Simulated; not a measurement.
# Preparing GaN (P6_3mc) as a host crystal, part 3 of 3

Aim: the runs on the perfect crystal GaN (P6_3mc) that a defect calculation needs first.

Plane-wave PAW DFT, r2SCAN; single point of the host's primitive cell on a dense mesh; PAW set soft_1 (the session's first sound run).

So far: The structure; Primitive cell on a dense mesh; Self-consistent run; Defect free supercell relaxed from its symmetric sites.

**5. Defect free supercell relaxed from displaced atoms**

This step: plane-wave PAW DFT, r2SCAN; relaxation of the defect-free supercell from random displacements, a test of the host's stability; PAW set soft_1.

Contents of pristine.rattled/input.yaml:

```yaml
crystal:
  lattice:
    - [9.4065703697, 0.0, 0.0]
    - [-4.7032851849, 8.1463289027, 0.0]
    - [0.0, 0.0, 10.2121482808]
  atoms:
    - { symbol: Ga, position: [0.2222222222, 0.1111111111, 0.249553118] }
    - { symbol: Ga, position: [0.1111111111, 0.2222222222, 0.499553118] }
    - { symbol: "N", position: [0.2222222222, 0.1111111111, 0.437946882] }
    - { symbol: "N", position: [0.1111111111, 0.2222222222, 0.187946882] }
    - { symbol: Ga, position: [0.2222222222, 0.1111111111, 0.749553118] }
    - { symbol: Ga, position: [0.1111111111, 0.2222222222, 0.999553118] }
    - { symbol: "N", position: [0.2222222222, 0.1111111111, 0.937946882] }
    - { symbol: "N", position: [0.1111111111, 0.2222222222, 0.687946882] }
    - { symbol: Ga, position: [0.2222222222, 0.4444444444, 0.249553118] }
    - { symbol: Ga, position: [0.1111111111, 0.5555555556, 0.499553118] }
    - { symbol: "N", position: [0.2222222222, 0.4444444444, 0.437946882] }
    - { symbol: "N", position: [0.1111111111, 0.5555555556, 0.187946882] }
    - { symbol: Ga, position: [0.2222222222, 0.4444444444, 0.749553118] }
    - { symbol: Ga, position: [0.1111111111, 0.5555555556, 0.999553118] }
    - { symbol: "N", position: [0.2222222222, 0.4444444444, 0.937946882] }
    - { symbol: "N", position: [0.1111111111, 0.5555555556, 0.687946882] }
    - { symbol: Ga, position: [0.2222222222, 0.7777777778, 0.249553118] }
    - { symbol: Ga, position: [0.1111111111, 0.8888888889, 0.499553118] }
    - { symbol: "N", position: [0.2222222222, 0.7777777778, 0.437946882] }
    - { symbol: "N", position: [0.1111111111, 0.8888888889, 0.187946882] }
    - { symbol: Ga, position: [0.2222222222, 0.7777777778, 0.749553118] }
    - { symbol: Ga, position: [0.1111111111, 0.8888888889, 0.999553118] }
    - { symbol: "N", position: [0.2222222222, 0.7777777778, 0.937946882] }
    - { symbol: "N", position: [0.1111111111, 0.8888888889, 0.687946882] }
    - { symbol: Ga, position: [0.5555555556, 0.1111111111, 0.249553118] }
    - { symbol: Ga, position: [0.4444444444, 0.2222222222, 0.499553118] }
    - { symbol: "N", position: [0.5555555556, 0.1111111111, 0.437946882] }
    - { symbol: "N", position: [0.4444444444, 0.2222222222, 0.187946882] }
    - { symbol: Ga, position: [0.5555555556, 0.1111111111, 0.749553118] }
    - { symbol: Ga, position: [0.4444444444, 0.2222222222, 0.999553118] }
    - { symbol: "N", position: [0.5555555556, 0.1111111111, 0.937946882] }
    - { symbol: "N", position: [0.4444444444, 0.2222222222, 0.687946882] }
    - { symbol: Ga, position: [0.5555555556, 0.4444444444, 0.249553118] }
    - { symbol: Ga, position: [0.4444444444, 0.5555555556, 0.499553118] }
    - { symbol: "N", position: [0.5555555556, 0.4444444444, 0.437946882] }
    - { symbol: "N", position: [0.4444444444, 0.5555555556, 0.187946882] }
    - { symbol: Ga, position: [0.5555555556, 0.4444444444, 0.749553118] }
    - { symbol: Ga, position: [0.4444444444, 0.5555555556, 0.999553118] }
    - { symbol: "N", position: [0.5555555556, 0.4444444444, 0.937946882] }
    - { symbol: "N", position: [0.4444444444, 0.5555555556, 0.687946882] }
    - { symbol: Ga, position: [0.5555555556, 0.7777777778, 0.249553118] }
    - { symbol: Ga, position: [0.4444444444, 0.8888888889, 0.499553118] }
    - { symbol: "N", position: [0.5555555556, 0.7777777778, 0.437946882] }
    - { symbol: "N", position: [0.4444444444, 0.8888888889, 0.187946882] }
    - { symbol: Ga, position: [0.5555555556, 0.7777777778, 0.749553118] }
    - { symbol: Ga, position: [0.4444444444, 0.8888888889, 0.999553118] }
    - { symbol: "N", position: [0.5555555556, 0.7777777778, 0.937946882] }
    - { symbol: "N", position: [0.4444444444, 0.8888888889, 0.687946882] }
    - { symbol: Ga, position: [0.8888888889, 0.1111111111, 0.249553118] }
    - { symbol: Ga, position: [0.7777777778, 0.2222222222, 0.499553118] }
    - { symbol: "N", position: [0.8888888889, 0.1111111111, 0.437946882] }
    - { symbol: "N", position: [0.7777777778, 0.2222222222, 0.187946882] }
    - { symbol: Ga, position: [0.8888888889, 0.1111111111, 0.749553118] }
    - { symbol: Ga, position: [0.7777777778, 0.2222222222, 0.999553118] }
    - { symbol: "N", position: [0.8888888889, 0.1111111111, 0.937946882] }
    - { symbol: "N", position: [0.7777777778, 0.2222222222, 0.687946882] }
    - { symbol: Ga, position: [0.8888888889, 0.4444444444, 0.249553118] }
    - { symbol: Ga, position: [0.7777777778, 0.5555555556, 0.499553118] }
    - { symbol: "N", position: [0.8888888889, 0.4444444444, 0.437946882] }
    - { symbol: "N", position: [0.7777777778, 0.5555555556, 0.187946882] }
    - { symbol: Ga, position: [0.8888888889, 0.4444444444, 0.749553118] }
    - { symbol: Ga, position: [0.7777777778, 0.5555555556, 0.999553118] }
    - { symbol: "N", position: [0.8888888889, 0.4444444444, 0.937946882] }
    - { symbol: "N", position: [0.7777777778, 0.5555555556, 0.687946882] }
    - { symbol: Ga, position: [0.8888888889, 0.7777777778, 0.249553118] }
    - { symbol: Ga, position: [0.7777777778, 0.8888888889, 0.499553118] }
    - { symbol: "N", position: [0.8888888889, 0.7777777778, 0.437946882] }
    - { symbol: "N", position: [0.7777777778, 0.8888888889, 0.187946882] }
    - { symbol: Ga, position: [0.8888888889, 0.7777777778, 0.749553118] }
    - { symbol: Ga, position: [0.7777777778, 0.8888888889, 0.999553118] }
    - { symbol: "N", position: [0.8888888889, 0.7777777778, 0.937946882] }
    - { symbol: "N", position: [0.7777777778, 0.8888888889, 0.687946882] }
basis:
  ecutwfc: 500
  xc_grid: 2
hamiltonian:
  xc: r2scan
  pseudopotentials: { kind: paw, paw: { folder: soft_1 } }
kpoints:
  mp_grid: { grid: [1, 1, 1], shift: [0.25, 0.25, 0.25] }
scf:
  occupations: { method: fermi_dirac, width: 0.01 }
  max_iter: 80
output:
  forces: true
relax:
  f_tol: 0.01
  max_steps: 120
  random_displacement: { amplitude: 0.08, seed: 7935 }
checkpoint:
  write: "../pristine.rattled.run"
  compress: false
  write_wavefunctions: false
  write_every: 100000
```

Command:

```bash
dft run input.yaml --threads 8 --pin off --max-ram 15073MiB --backend cpu --events-out ev --progress --plain --runs-dir out
```

Numbers of over 12 decimals in the logs are rounded to 6 here.

Log:

```text
[...]
Crystal: 72 atoms, lattice volume = 782.547 Å³
Basis set: ecut = 500 eV, 19861 PW (Γ), exchange–correlation on 144×144×150 points (8 copies of the dense FFT grid, shifted against one another)
Bands: 396, of which v1, the nominal top of the filled ones, is band 324 counted from 1 (323 counted from 0)
Symmetry: 1 space group operations
k-points: 1
[...]
SCF iter   1: F=—  HF=-150364.337903 eV  |F-HF|=—  |Δ(HF+E_count)|=         —  Δρ=1.22e-1  dr2=9.56e1  dr2_τ=1.18e1  ethr=3.10e-3  ⟨swp⟩=6.0  Hψ=1373  notcnv=0
[...]
SCF iter  10: F=-150345.604658 eV  HF=-150345.604659 eV  |F-HF|=2.12e-7  |Δ(HF+E_count)|=   3.17e-8  Δρ=8.01e-6  dr2=3.58e-7  dr2_τ=2.69e-8  ethr=3.86e-10  ⟨swp⟩=4.0  Hψ=1032  notcnv=0
SCF 1 converged in 10 iterations: F = -150345.604658 eV  dr2 = 3.58e-7
[...]
relax step   1: F+E_penalty+E_count = -150345.60465849 eV  Δ(F+E_penalty+E_count) = +0.000e0 eV  max|allowed force component| = 3.503e0 eV/Å  Δτ_max = 0.0000 Å  (10 SCF iters, dr2 threshold 2.50e-6 eV, accepted)
[... the SCF cycles and remarks between the steps are left out from here to the last step ...]
relax step   2: F+E_penalty+E_count = -150349.30043437 eV  Δ(F+E_penalty+E_count) = -3.696e0 eV  max|allowed force component| = 1.733e0 eV/Å  Δτ_max = 0.0769 Å  (7 SCF iters, dr2 threshold 1.00e-4 eV, accepted)
relax step   3: F+E_penalty+E_count = -150350.64641079 eV  Δ(F+E_penalty+E_count) = -1.346e0 eV  max|allowed force component| = 2.182e-2 eV/Å  Δτ_max = 0.0634 Å  (6 SCF iters, dr2 threshold 1.00e-4 eV, accepted)
relax step   4: F+E_penalty+E_count = -150350.64643788 eV  Δ(F+E_penalty+E_count) = -2.710e-5 eV  max|allowed force component| = 2.204e-2 eV/Å  Δτ_max = 0.0000 Å  (5 SCF iters, accepted)
relax step   5: F+E_penalty+E_count = -150350.64427413 eV  Δ(F+E_penalty+E_count) = +2.164e-3 eV  max|allowed force component| = 2.276e-2 eV/Å  Δτ_max = 0.0054 Å  (7 SCF iters, rejected (line search))
SCF iter   1: F=—  HF=-150350.642633 eV  |F-HF|=—  |Δ(HF+E_count)|=         —  Δρ=1.44e-3  dr2=5.20e-3  dr2_τ=1.70e-2  ethr=7.90e-6  ⟨swp⟩=3.0  Hψ=776  notcnv=0  defer=45
[...]
SCF iter   6: F=-150350.646782 eV  HF=-150350.646782 eV  |F-HF|=2.74e-8  |Δ(HF+E_count)|=   4.10e-7  Δρ=3.87e-6  dr2=7.10e-8  dr2_τ=3.25e-9  ethr=1.54e-11  ⟨swp⟩=2.0  Hψ=1357  notcnv=0
SCF 6 converged in 6 iterations: F = -150350.646782 eV  dr2 = 7.10e-8
relax step   6: F+E_penalty+E_count = -150350.64678195 eV  Δ(F+E_penalty+E_count) = -3.441e-4 eV  max|allowed force component| = 5.939e-3 eV/Å  Δτ_max = 0.0026 Å  (6 SCF iters, accepted)
[...]
SCF iter   2: F=-150350.646782 eV  HF=-150350.646782 eV  |F-HF|=2.89e-8  |Δ(HF+E_count)|=   3.87e-8  Δρ=2.32e-6  dr2=2.49e-8  dr2_τ=6.93e-10  ethr=1.10e-11  ⟨swp⟩=3.0  Hψ=1048  notcnv=0
SCF 7 converged in 2 iterations: F = -150350.646782 eV  dr2 = 2.49e-8
SCF converged after 2 iterations
Free energy (F): -150350.646782 eV
[...]
Internal energy: -150350.646782 eV  (E = F + TS)
E sigma→0 (E₀):  -150350.646782 eV
Fermi energy:    12.066855 eV
[...]
--- Forces (eV/Å), atoms counted from 1 ---
  atom   1  Ga     0.00042209    -0.00121817     0.00249079
  atom   2  Ga    -0.00206902     0.00047694    -0.00191165
  atom   3  N     -0.00158782     0.00032984    -0.00104171
  atom   4  N      0.00003309     0.00217048     0.00052674
  atom   5  Ga    -0.00228208     0.00193418     0.00153071
  atom   6  Ga    -0.00098629    -0.00109839    -0.00092116
  atom   7  N     -0.00010091     0.00097078    -0.00068978
  atom   8  N      0.00021439    -0.00009138     0.00042119
  atom   9  Ga    -0.00076040     0.00074655     0.00075428
  atom  10  Ga    -0.00294555    -0.00230667    -0.00381127
  atom  11  N     -0.00109411     0.00160587     0.00174752
  atom  12  N      0.00060986    -0.00086975     0.00078927
  atom  13  Ga    -0.00071646     0.00325590    -0.00289542
  atom  14  Ga     0.00037479    -0.00163022     0.00039879
  atom  15  N     -0.00048324    -0.00013113     0.00187722
  atom  16  N      0.00378011    -0.00339623    -0.00020817
  atom  17  Ga     0.00145509    -0.00030179     0.00060173
  atom  18  Ga    -0.00040380     0.00061575    -0.00158730
  atom  19  N      0.00111177    -0.00129685    -0.00135379
  atom  20  N     -0.00064915     0.00017609    -0.00074350
  atom  21  Ga    -0.00119017     0.00034902    -0.00093634
  atom  22  Ga     0.00081803    -0.00270737     0.00294620
  atom  23  N     -0.00502847     0.00227400    -0.00179735
  atom  24  N      0.00031248    -0.00087450    -0.00052244
  atom  25  Ga     0.00110419     0.00034067     0.00366113
  atom  26  Ga     0.00034542     0.00094920    -0.00106291
  atom  27  N     -0.00069796     0.00192007    -0.00044246
  atom  28  N      0.00225672    -0.00096154     0.00018608
  atom  29  Ga     0.00014444     0.00048278    -0.00111840
  atom  30  Ga     0.00215231     0.00060523     0.00207395
  atom  31  N     -0.00075126     0.00037949     0.00121948
  atom  32  N      0.00363817    -0.00072813    -0.00118799
  atom  33  Ga     0.00103331     0.00072218     0.00119560
  atom  34  Ga    -0.00002575    -0.00324105    -0.00054572
  atom  35  N      0.00077824    -0.00106134    -0.00091839
  atom  36  N     -0.00020127     0.00004575    -0.00149904
  atom  37  Ga    -0.00040388     0.00116351    -0.00122219
  atom  38  Ga    -0.00075449    -0.00209557     0.00050853
  atom  39  N     -0.00237379     0.00069688    -0.00140059
  atom  40  N     -0.00161607     0.00018479    -0.00137885
[...]
atom  61  Ga     0.00359264     0.00031859     0.00007663
  atom  62  Ga     0.00129593     0.00062570     0.00118989
  atom  63  N     -0.00060471    -0.00118621    -0.00088419
  atom  64  N     -0.00366210     0.00074838     0.00174900
  atom  65  Ga    -0.00059355     0.00172761     0.00295092
  atom  66  Ga    -0.00039502     0.00146230    -0.00242492
  atom  67  N      0.00027076    -0.00021645    -0.00052167
  atom  68  N      0.00061657    -0.00166831    -0.00141004
  atom  69  Ga    -0.00036484     0.00031304     0.00020619
  atom  70  Ga    -0.00116705    -0.00008322     0.00204154
  atom  71  N      0.00095343    -0.00332523    -0.00015560
  atom  72  N      0.00069406    -0.00089031    -0.00249915
  max |Σ_I F_I| component: 5.61e-3 eV/Å
--- Relaxed structure (6 steps of the walk, 5 accepted, 0 SCFs on fresh bases) ---
  F+E_penalty+E_count = -150350.64678195 eV   max|allowed force component| = 5.939e-3 eV/Å
  atoms:
    - { symbol: Ga, position: [0.222942, 0.110612, 0.248941] }
    - { symbol: Ga, position: [0.111443, 0.222121, 0.498955] }
    - { symbol: N, position: [0.222540, 0.111006, 0.437302] }
    - { symbol: N, position: [0.111823, 0.221696, 0.187290] }
    - { symbol: Ga, position: [0.222938, 0.110599, 0.748935] }
    - { symbol: Ga, position: [0.111446, 0.222148, 0.998952] }
    - { symbol: N, position: [0.222523, 0.111018, 0.937287] }
    - { symbol: N, position: [0.111818, 0.221703, 0.687296] }
    - { symbol: Ga, position: [0.222939, 0.443940, 0.248946] }
    - { symbol: Ga, position: [0.111476, 0.555488, 0.498984] }
    - { symbol: N, position: [0.222534, 0.444337, 0.437296] }
    - { symbol: N, position: [0.111823, 0.555047, 0.187300] }
    - { symbol: Ga, position: [0.222928, 0.443925, 0.748970] }
    - { symbol: Ga, position: [0.111440, 0.555479, 0.998959] }
    - { symbol: N, position: [0.222539, 0.444358, 0.937304] }
    - { symbol: N, position: [0.111819, 0.555061, 0.687322] }
    - { symbol: Ga, position: [0.222932, 0.777284, 0.248958] }
    - { symbol: Ga, position: [0.111432, 0.888791, 0.498962] }
    - { symbol: N, position: [0.222543, 0.777700, 0.437317] }
    - { symbol: N, position: [0.111824, 0.888375, 0.187287] }
    - { symbol: Ga, position: [0.222945, 0.777283, 0.748973] }
    - { symbol: Ga, position: [0.111448, 0.888821, 0.998931] }
    - { symbol: N, position: [0.222550, 0.777679, 0.937315] }
    - { symbol: N, position: [0.111819, 0.888371, 0.687307] }
    - { symbol: Ga, position: [0.556273, 0.110620, 0.248914] }
    - { symbol: Ga, position: [0.444776, 0.222141, 0.498950] }
    - { symbol: N, position: [0.555869, 0.111020, 0.437286] }
    - { symbol: N, position: [0.445144, 0.221721, 0.187280] }
    - { symbol: Ga, position: [0.556270, 0.110641, 0.748953] }
    - { symbol: Ga, position: [0.444748, 0.222142, 0.998932] }
    - { symbol: N, position: [0.555866, 0.111036, 0.937290] }
    - { symbol: N, position: [0.445141, 0.221730, 0.687302] }
    - { symbol: Ga, position: [0.556271, 0.443949, 0.248947] }
    - { symbol: Ga, position: [0.444777, 0.555493, 0.498960] }
    - { symbol: N, position: [0.555867, 0.444369, 0.437306] }
    - { symbol: N, position: [0.445158, 0.555047, 0.187301] }
    - { symbol: Ga, position: [0.556283, 0.443959, 0.748959] }
    - { symbol: Ga, position: [0.444788, 0.555499, 0.998951] }
    - { symbol: N, position: [0.555874, 0.444361, 0.937305] }
    - { symbol: N, position: [0.445157, 0.555046, 0.687311] }
    - { symbol: Ga, position: [0.556265, 0.777280, 0.248952] }
    - { symbol: Ga, position: [0.444792, 0.888826, 0.498968] }
    - { symbol: N, position: [0.555868, 0.777693, 0.437300] }
    - { symbol: N, position: [0.445143, 0.888373, 0.187289] }
    - { symbol: Ga, position: [0.556261, 0.777288, 0.748938] }
    - { symbol: Ga, position: [0.444780, 0.888826, 0.998929] }
    - { symbol: N, position: [0.555854, 0.777695, 0.937284] }
    - { symbol: N, position: [0.445146, 0.888411, 0.687312] }
    - { symbol: Ga, position: [0.889621, 0.110606, 0.248939] }
    - { symbol: Ga, position: [0.778099, 0.222129, 0.498974] }
    - { symbol: N, position: [0.889188, 0.111005, 0.437304] }
    - { symbol: N, position: [0.778506, 0.221713, 0.187279] }
    - { symbol: Ga, position: [0.889607, 0.110610, 0.748947] }
    - { symbol: Ga, position: [0.778106, 0.222125, 0.998929] }
    - { symbol: N, position: [0.889204, 0.111005, 0.937293] }
    - { symbol: N, position: [0.778483, 0.221716, 0.687297] }
    - { symbol: Ga, position: [0.889605, 0.443933, 0.248961] }
    - { symbol: Ga, position: [0.778115, 0.555484, 0.498957] }
    - { symbol: N, position: [0.889217, 0.444367, 0.437318] }
    - { symbol: N, position: [0.778485, 0.555027, 0.187276] }
    - { symbol: Ga, position: [0.889591, 0.443950, 0.748955] }
    - { symbol: Ga, position: [0.778104, 0.555474, 0.998938] }
    - { symbol: N, position: [0.889206, 0.444360, 0.937302] }
    - { symbol: N, position: [0.778504, 0.555046, 0.687293] }
    - { symbol: Ga, position: [0.889600, 0.777261, 0.248922] }
    - { symbol: Ga, position: [0.778103, 0.888791, 0.498966] }
    - { symbol: N, position: [0.889199, 0.777689, 0.437291] }
    - { symbol: N, position: [0.778483, 0.888375, 0.187293] }
    - { symbol: Ga, position: [0.889606, 0.777280, 0.748952] }
    - { symbol: Ga, position: [0.778097, 0.888801, 0.998939] }
    - { symbol: N, position: [0.889204, 0.777708, 0.937298] }
    - { symbol: N, position: [0.778482, 0.888376, 0.687313] }
```

Run time: 75 s. Hardware: 8 threads of Arm Neoverse V2, shared host; peak memory 2.4 GiB; 9.6 min of CPU time.

The steps of the relaxation:

```tsv
step	energy less that of the first step (eV)	largest force component (eV/Å)
1	0.0000	3.5031
2	-3.6958	1.7328
3	-5.0418	0.0218
4	-5.0418	0.0220
5	-5.0396	0.0228
6	-5.0421	0.0059
```

Relaxation step 5 was tried and not accepted.

The relaxation ends 70 meV an atom lower than the displaced start, with a largest force component of 0.0059 eV/Å.

**6. Outcome**

```yaml
supercell_relaxed_in_its_symmetry_less_the_displaced_and_relaxed_one: 0.000 eV
energy_an_atom_at_one_point_at_less_that_on_the_dense_mesh: -0.023 eV
```

In words: Step 5: The energy fell by 5.042 eV from the randomly displaced start; the atoms end within 0.005 Å of the sites as typed, once the mean shift is taken out. The displaced cell ends within 0.01 eV of the symmetric one relaxed in its symmetry, so no lower structure shows in this supercell. All at zero temperature.

[Logs are printed without paths, hosts, clocks, repeated set-up lines and the standing remarks that a program may print on its own settings, such as how far it seeks lower states.]

[Hosts, paths, dates, database ids (printed as entryN), source tags and the programs' standing remarks are cut or masked in the printed files.]

[Runs of the host that timed out are not shown.]

[For some hosts the program warned that the k-mesh of the response run may be too coarse for force constants and the static dielectric constant; such warnings are not always shown.]

[The program warned that the k-mesh of a response run behind this text may be too coarse: force constants, and the static dielectric constant and all else formed from them, are not shown converged.]
